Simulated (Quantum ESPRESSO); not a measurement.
# LiBr (Fm-3m): potentials for phonons

Wanted: the same phonon run on LiBr (Fm-3m) at several levels.

Method: DFT LDA, scalar-relativistic, plane waves, PseudoDojo norm-conserving pseudopotentials, in Quantum ESPRESSO 7.5.

### Step 1. Starting point

It takes space group Fm-3m (No. 225, cubic). The conventional cell has a = 5.501 Å, b = 5.501 Å, c = 5.501 Å, α = 90.00°, β = 90.00°, γ = 90.00°. Li has 6 Br at 2.75 Å nearest. Br has 6 Li at 2.75 Å nearest. Farther neighbours and most contacts between anions are not listed.

### Step 2. A first look

Before anything dear is run, a loose run with smearing shows whether this is a metal and how far the cell is from rest.

The input, probe.in:

```
&CONTROL
  calculation = 'scf'
  prefix      = 'x'
  outdir      = './tmp'
  pseudo_dir  = './pseudo'
  tprnfor     = .true.
  tstress     = .true.
  verbosity   = 'high'
/
&SYSTEM
  ibrav       = 0
  nat         = 2
  ntyp        = 2
  ecutwfc     = 66.0
  occupations = 'smearing'
  smearing    = 'gaussian'
  degauss     = 0.01
/
&ELECTRONS
  conv_thr         = 1.0d-07
  mixing_beta      = 0.7
  electron_maxstep = 100
/
ATOMIC_SPECIES
 Li      6.9400  Li.upf
 Br     79.9040  Br.upf
CELL_PARAMETERS angstrom
     0.000000000    2.750650000    2.750650000
     2.750650000    0.000000000    2.750650000
     2.750650000    2.750650000    0.000000000
ATOMIC_POSITIONS crystal
 Li     0.000000000   0.000000000   0.000000000
 Br     0.500000000   0.500000000   0.500000000
K_POINTS automatic
 6 6 6 0 0 0
```

Run with:

```
$ OMP_NUM_THREADS=1 mpirun -n 4 pw.x -nk 4 -in probe.in > probe.out
```

The log of the run:

```text
[banners, grids, parts of the stress and lines that vanish by symmetry left out]
Program PWSCF v.7.5
     Message from routine setup:
     using ibrav=0 with symmetry is DISCOURAGED, use correct ibrav instead
[...]
kinetic-energy cutoff     =      66.0000  Ry
     charge density cutoff     =     264.0000  Ry
     scf convergence threshold =      1.0E-07
[...]
Exchange-correlation= SLA  PW   NOGX NOGC
                           (   1   4   0   0   0   0   0)
[...]
48 Sym. Ops., with inversion, found
[...]
(     0          1          0      )
                  (     0          0          1      )
[...]
( -0.0000000  1.0000000  0.0000000 )
                  ( -0.0000000  0.0000000  1.0000000 )
[...]
(     1          0         -1      )
                  (     0          0         -1      )
[...]
(  0.0000000 -1.0000000 -0.0000000 )
[...]
(    -1          1          0      )
                  (     0          1         -1      )
[...]
( -1.0000000  0.0000000 -0.0000000 )
                  ( -0.0000000  1.0000000 -0.0000000 )
[...]
number of k points=    16  Gaussian smearing, width (Ry)=  0.0100
[...]
End of self-consistent calculation
[...]
the Fermi energy is     4.3649 ev
!    total energy              =     -46.02877812 Ry
[...]
convergence has been achieved in   5 iterations
[...]
atom    1 type  1   force =     0.00000000    0.00000000   -0.00000000
     atom    2 type  2   force =    -0.00000000   -0.00000000    0.00000000
[...]
Total force =     0.000000     Total SCF correction =     0.000000
[...]
total   stress  (Ry/bohr**3)                   (kbar)     P=      -29.66
[...]
XML data file, charge density, pseudopotentials, collected wavefunctions

   JOB DONE.
```

Run time: 1.9 s. Hardware: 4 MPI ranks of Arm Neoverse V2, shared host.

Read from the output:

- volume per atom: 20.81 Å³
- pressure: -2.966 GPa
- gap on the k-mesh: 4.643 eV

A gap of 4.6 eV opens on this mesh, so the crystal is taken as an insulator; the start stands at -3.0 GPa.

### Step 3. Relaxation

The harmonic expansion starts where the forces on the atoms vanish, and stress shifts the frequencies, so cell and atoms are relaxed with tight thresholds.

The input, relax.in:

```
&CONTROL
  calculation   = 'vc-relax'
  prefix        = 'x'
  outdir        = './tmp'
  pseudo_dir    = './pseudo'
  tprnfor       = .true.
  tstress       = .true.
  forc_conv_thr = 2.0d-05
  etot_conv_thr = 1.0d-07
  nstep         = 40
/
&SYSTEM
  ibrav       = 0
  nat         = 2
  ntyp        = 2
  ecutwfc     = 66.0
  occupations = 'fixed'
  nbnd        = 7
/
&ELECTRONS
  conv_thr         = 1.0d-11
  mixing_beta      = 0.7
  electron_maxstep = 100
/
&IONS
/
&CELL
  press_conv_thr = 0.2
/
ATOMIC_SPECIES
 Li      6.9400  Li.upf
 Br     79.9040  Br.upf
CELL_PARAMETERS angstrom
     0.000000000    2.750650000    2.750650000
     2.750650000    0.000000000    2.750650000
     2.750650000    2.750650000    0.000000000
ATOMIC_POSITIONS crystal
 Li     0.000000000   0.000000000   0.000000000
 Br     0.500000000   0.500000000   0.500000000
K_POINTS automatic
 6 6 6 0 0 0
```

Run with:

```
$ OMP_NUM_THREADS=1 mpirun -n 4 pw.x -nk 4 -in relax.in > relax.out
```

The log of the run:

```text
[banners, grids, parts of the stress and lines that vanish by symmetry left out]
[banner, memory and clock lines left out]
Program PWSCF v.7.5

[...]
kinetic-energy cutoff     =      66.0000  Ry
     charge density cutoff     =     264.0000  Ry
     scf convergence threshold =      1.0E-11
[...]
energy convergence thresh.=      1.0E-07
     force convergence thresh. =      2.0E-05
     press convergence thresh. =      2.0E-01
     Exchange-correlation= SLA  PW   NOGX NOGC
                           (   1   4   0   0   0   0   0)
[...]
48 Sym. Ops., with inversion, found
[...]
number of k points=    16
[...]
End of self-consistent calculation
[...]
highest occupied, lowest unoccupied level (ev):     1.7658    6.4099
!    total energy              =     -46.02877814 Ry
[...]
convergence has been achieved in   8 iterations
[...]
atom    1 type  1   force =    -0.00000000    0.00000000    0.00000000
     atom    2 type  2   force =     0.00000000    0.00000000    0.00000000
     Total force =     0.000000     Total SCF correction =     0.000000
[...]
total   stress  (Ry/bohr**3)                   (kbar)     P=      -29.37
[...]
number of bfgs steps    =   0
[...]
CELL_PARAMETERS (angstrom)
[...]
ATOMIC_POSITIONS (crystal)
Li               0.0000000000       -0.0000000000       -0.0000000000
Br               0.5000000000        0.5000000000        0.5000000000
[...]
New effective cutoffs (rho, wfc):  265.65   66.66
[...]
End of self-consistent calculation
[...]
highest occupied, lowest unoccupied level (ev):     1.8968    6.6067
!    total energy              =     -46.02956652 Ry
[...]
convergence has been achieved in   5 iterations
[...]
atom    1 type  1   force =     0.00000000   -0.00000000   -0.00000000
     atom    2 type  2   force =     0.00000000    0.00000000   -0.00000000
     Total force =     0.000000     Total SCF correction =     0.000000
[...]
total   stress  (Ry/bohr**3)                   (kbar)     P=      -26.01
[...]
number of bfgs steps    =   1
[...]
WARNING: bfgs curvature condition failed, Theta= 0.912
[...]
CELL_PARAMETERS (angstrom)
[...]
ATOMIC_POSITIONS (crystal)
Li              -0.0000000000        0.0000000000        0.0000000000
Br               0.5000000000        0.5000000000        0.5000000000
[...]
New effective cutoffs (rho, wfc):  269.69   67.67
[...]
End of self-consistent calculation
[...]
highest occupied, lowest unoccupied level (ev):     2.0992    6.9118
!    total energy              =     -46.03054941 Ry
[...]
convergence has been achieved in   6 iterations
[...]
atom    1 type  1   force =     0.00000000    0.00000000    0.00000000
     atom    2 type  2   force =     0.00000000   -0.00000000    0.00000000
     Total force =     0.000000     Total SCF correction =     0.000000
[...]
total   stress  (Ry/bohr**3)                   (kbar)     P=      -20.53
[...]
number of bfgs steps    =   2
[...]
CELL_PARAMETERS (angstrom)
[...]
ATOMIC_POSITIONS (crystal)
[...]
New effective cutoffs (rho, wfc):  275.93   69.24
[...]
End of self-consistent calculation
[...]
highest occupied, lowest unoccupied level (ev):     2.4166    7.3929
!    total energy              =     -46.03154024 Ry
[...]
convergence has been achieved in   7 iterations
[...]
atom    1 type  1   force =    -0.00000000    0.00000000    0.00000000
     atom    2 type  2   force =    -0.00000000    0.00000000   -0.00000000
     Total force =     0.000000     Total SCF correction =     0.000000
[...]
total   stress  (Ry/bohr**3)                   (kbar)     P=      -11.14
[...]
number of bfgs steps    =   3
[...]
CELL_PARAMETERS (angstrom)
[...]
ATOMIC_POSITIONS (crystal)
[...]
New effective cutoffs (rho, wfc):  283.25   71.08
[...]
End of self-consistent calculation
[...]
highest occupied, lowest unoccupied level (ev):     2.7962    7.9727
!    total energy              =     -46.03188814 Ry
[...]
convergence has been achieved in   7 iterations
[...]
atom    1 type  1   force =    -0.00000000    0.00000000   -0.00000000
     atom    2 type  2   force =     0.00000000   -0.00000000   -0.00000000
     Total force =     0.000000     Total SCF correction =     0.000000
[...]
total   stress  (Ry/bohr**3)                   (kbar)     P=        1.40
[...]
number of bfgs steps    =   4
[...]
CELL_PARAMETERS (angstrom)
[...]
ATOMIC_POSITIONS (crystal)
[...]
New effective cutoffs (rho, wfc):  282.44   70.87
[...]
End of self-consistent calculation
[...]
highest occupied, lowest unoccupied level (ev):     2.7537    7.9076
!    total energy              =     -46.03189299 Ry
[...]
convergence has been achieved in   5 iterations
[...]
atom    1 type  1   force =    -0.00000000    0.00000000   -0.00000000
     atom    2 type  2   force =     0.00000000   -0.00000000    0.00000000
     Total force =     0.000000     Total SCF correction =     0.000000
[...]
total   stress  (Ry/bohr**3)                   (kbar)     P=       -0.08
[...]
number of bfgs steps    =   5
[...]
CELL_PARAMETERS (angstrom)
[...]
ATOMIC_POSITIONS (crystal)
[...]
New effective cutoffs (rho, wfc):  282.48   70.88
[...]
End of self-consistent calculation
[...]
highest occupied, lowest unoccupied level (ev):     2.7559    7.9111
!    total energy              =     -46.03189300 Ry
[...]
convergence has been achieved in   4 iterations
[...]
atom    1 type  1   force =    -0.00000000    0.00000000    0.00000000
     atom    2 type  2   force =    -0.00000000    0.00000000    0.00000000
     Total force =     0.000000     Total SCF correction =     0.000000
[...]
total   stress  (Ry/bohr**3)                   (kbar)     P=       -0.00
[...]
bfgs converged in   7 scf cycles and   6 bfgs steps
[...]
End of BFGS Geometry Optimization
     Final enthalpy           =     -46.0318930048 Ry
     File ./tmp/x.bfgs deleted, as requested
[...]
CELL_PARAMETERS (angstrom)
[...]
ATOMIC_POSITIONS (crystal)
Li              -0.0000000000       -0.0000000000        0.0000000000
Br               0.5000000000        0.5000000000        0.5000000000
[...]
Final scf calculation at the relaxed structure.
[...]
kinetic-energy cutoff     =      66.0000  Ry
     charge density cutoff     =     264.0000  Ry
     scf convergence threshold =      1.0E-13
[...]
press convergence thresh. =      2.0E-01
     Exchange-correlation= SLA  PW   NOGX NOGC
                           (   1   4   0   0   0   0   0)
[...]
48 Sym. Ops., with inversion, found
[...]
number of k points=    16
[...]
End of self-consistent calculation
[...]
highest occupied, lowest unoccupied level (ev):     2.7560    7.9114
!    total energy              =     -46.03172946 Ry
[...]
convergence has been achieved in   9 iterations
[...]
atom    1 type  1   force =     0.00000000    0.00000000    0.00000000
     atom    2 type  2   force =    -0.00000000   -0.00000000    0.00000000
     Total force =     0.000000     Total SCF correction =     0.000000
[...]
total   stress  (Ry/bohr**3)                   (kbar)     P=       -1.23
[...]
XML data file, charge density, pseudopotentials, collected wavefunctions
```

Wall time 7.8 s (4 MPI ranks); 31 s of CPU time.

Step by step:

```tsv
step	energy less that of the first step (eV)	largest force (eV/Å)	pressure (GPa)	volume (Å³)
1	0.0000	0.0000	-2.94	41.62
2	-0.0107	0.0000	-2.60	41.00
3	-0.0241	0.0000	-2.05	40.08
4	-0.0376	0.0000	-1.11	38.73
5	-0.0423	0.0000	0.14	37.24
6	-0.0424	0.0000	-0.01	37.40
7	-0.0424	0.0000	0.00	37.39
8	-0.0402	0.0000	-0.12	37.39
```

```tsv
conventional cell, symmetrised	before	after	change
a (Å)	5.501	5.308	-3.5 %
b (Å)	5.501	5.308	-3.5 %
c (Å)	5.501	5.308	-3.5 %
volume (Å³/atom)	20.81	18.70	-10.2 %
```

Final coordinates:

```
Li Br
1.0
     0.00000    2.65412    2.65412
     2.65412    0.00000    2.65412
     2.65412    2.65412    0.00000
Li Br
1 1
Direct
  0.00000 0.00000 0.00000
  0.50000 0.50000 0.50000
```

The last row of the table of steps is pw.x's closing run on a basis chosen anew for the final cell, so its energy can jump.

Numbers from this step:

* volume per atom: 18.70 Å³
* pressure: -0.123 GPa
* gap on the k-mesh: 5.155 eV

The volume changes by -10.2 % from the cell with which this run began.

### Step 4. Relaxation

A variable-cell run keeps the plane waves of its start, so its end shows a stress on a fresh basis; a second run from that cell removes it.

Changes to relax.in since step 3:

```diff
@@ -33,5 +33,5 @@
 CELL_PARAMETERS angstrom
-     0.000000000    2.750650000    2.750650000
-     2.750650000    0.000000000    2.750650000
-     2.750650000    2.750650000    0.000000000
+     0.000000000    2.654120767    2.654120767
+     2.654120767    0.000000000    2.654120767
+     2.654120767    2.654120767    0.000000000
 ATOMIC_POSITIONS crystal
```

The log of the run:

```text
[banners, grids, parts of the stress and lines that vanish by symmetry left out]
[banner, memory and clock lines left out]
Program PWSCF v.7.5

[...]
kinetic-energy cutoff     =      66.0000  Ry
     charge density cutoff     =     264.0000  Ry
     scf convergence threshold =      1.0E-11
[...]
energy convergence thresh.=      1.0E-07
     force convergence thresh. =      2.0E-05
     press convergence thresh. =      2.0E-01
     Exchange-correlation= SLA  PW   NOGX NOGC
                           (   1   4   0   0   0   0   0)
[...]
48 Sym. Ops., with inversion, found
[...]
number of k points=    16
[...]
End of self-consistent calculation
[...]
highest occupied, lowest unoccupied level (ev):     2.7560    7.9114
!    total energy              =     -46.03172946 Ry
[...]
convergence has been achieved in   7 iterations
[...]
kinetic-energy cutoff     =      66.0000  Ry
     charge density cutoff     =     264.0000  Ry
     scf convergence threshold =      1.0E-13
[...]
press convergence thresh. =      2.0E-01
     Exchange-correlation= SLA  PW   NOGX NOGC
                           (   1   4   0   0   0   0   0)
[...]
48 Sym. Ops., with inversion, found
[...]
number of k points=    16
[...]
End of self-consistent calculation
[...]
highest occupied, lowest unoccupied level (ev):     2.7903    7.9641
!    total energy              =     -46.03172731 Ry
[...]
convergence has been achieved in   9 iterations
[...]
atom    1 type  1   force =     0.00000000   -0.00000000   -0.00000000
     atom    2 type  2   force =     0.00000000   -0.00000000   -0.00000000
     Total force =     0.000000     Total SCF correction =     0.000000
[...]
total   stress  (Ry/bohr**3)                   (kbar)     P=       -0.04
[...]
XML data file, charge density, pseudopotentials, collected wavefunctions
```

Run time: 5.7 s. Hardware: 4 MPI ranks; 22 s of CPU time.

Step by step:

```tsv
step	energy less that of the first step (eV)	largest force (eV/Å)	pressure (GPa)	volume (Å³)
1	0.0000	0.0000	-0.12	37.39
2	0.0000	0.0000	-0.10	37.37
3	0.0000	0.0000	-0.07	37.33
4	0.0000	0.0000	-0.02	37.28
5	0.0000	0.0000	0.00	37.26
6	0.0000	0.0000	0.00	37.26
```

```tsv
conventional cell, symmetrised	before	after	change
a (Å)	5.308	5.302	-0.1 %
b (Å)	5.308	5.302	-0.1 %
c (Å)	5.308	5.302	-0.1 %
volume (Å³/atom)	18.70	18.63	-0.3 %
```

The relaxed structure:

```
CELL_PARAMETERS angstrom
0.00000 2.65105 2.65105
2.65105 0.00000 2.65105
2.65105 2.65105 0.00000
ATOMIC_POSITIONS crystal
Li 0.00000 0.00000 0.00000
Br 0.50000 0.50000 0.50000
```

Numbers from this step:

```
volume per atom   : 18.63 Å³
pressure          : -0.004 GPa
gap on the k-mesh : 5.174 eV
```

The volume changes by -0.3 % from the cell with which this run began.

### Step 5. Self-consistent run for the response

The response is built on this ground state, so it is converged far tighter than an energy would need. With a gap, occupations are fixed, which also allows the response to an electric field.

The input, scf.in:

```
&CONTROL
  calculation = 'scf'
  prefix      = 'x'
  outdir      = './tmp'
  pseudo_dir  = './pseudo'
  tprnfor     = .true.
  tstress     = .true.
/
&SYSTEM
  ibrav       = 0
  nat         = 2
  ntyp        = 2
  ecutwfc     = 66.0
  occupations = 'fixed'
  nbnd        = 7
/
&ELECTRONS
  conv_thr         = 1.0d-12
  mixing_beta      = 0.7
  electron_maxstep = 100
/
ATOMIC_SPECIES
 Li      6.9400  Li.upf
 Br     79.9040  Br.upf
CELL_PARAMETERS angstrom
     0.000000000    2.651045574    2.651045574
     2.651045574    0.000000000    2.651045574
     2.651045574    2.651045574    0.000000000
ATOMIC_POSITIONS crystal
 Li     0.000000000   0.000000000   0.000000000
 Br     0.500000000   0.500000000   0.500000000
K_POINTS automatic
 6 6 6 0 0 0
```

Run with:

```
$ OMP_NUM_THREADS=1 mpirun -n 4 pw.x -nk 4 -in scf.in > scf.out
```

The log of the run:

```text
[banners, grids, parts of the stress and lines that vanish by symmetry left out]
[banner, memory and clock lines left out]
Program PWSCF v.7.5

[...]
kinetic-energy cutoff     =      66.0000  Ry
     charge density cutoff     =     264.0000  Ry
     scf convergence threshold =      1.0E-12
[...]
Exchange-correlation= SLA  PW   NOGX NOGC
                           (   1   4   0   0   0   0   0)
[...]
48 Sym. Ops., with inversion, found
[...]
number of k points=    16
[...]
End of self-consistent calculation
[...]
highest occupied, lowest unoccupied level (ev):     2.7903    7.9641
!    total energy              =     -46.03172731 Ry
[...]
convergence has been achieved in   8 iterations
[...]
atom    1 type  1   force =    -0.00000000   -0.00000000    0.00000000
     atom    2 type  2   force =    -0.00000000   -0.00000000   -0.00000000
     Total force =     0.000000     Total SCF correction =     0.000000
[...]
total   stress  (Ry/bohr**3)                   (kbar)     P=       -0.04
[...]
XML data file, charge density, pseudopotentials, collected wavefunctions
```

It took 1.8 s on 4 MPI ranks; 6.9 s of CPU time.

The cell stands at -0.004 GPa, close enough for phonons.

(Continued in part 2 of 3.)

[Host names and launcher messages were left out of these logs when they were recorded.]

[Logs are printed without paths, hosts, clocks, repeated set-up lines and the standing remarks that a program may print on its own settings, such as how far it seeks lower states.]

[Hosts, paths, dates, database ids (printed as entryN), source tags and the programs' standing remarks are cut or masked in the printed files.]
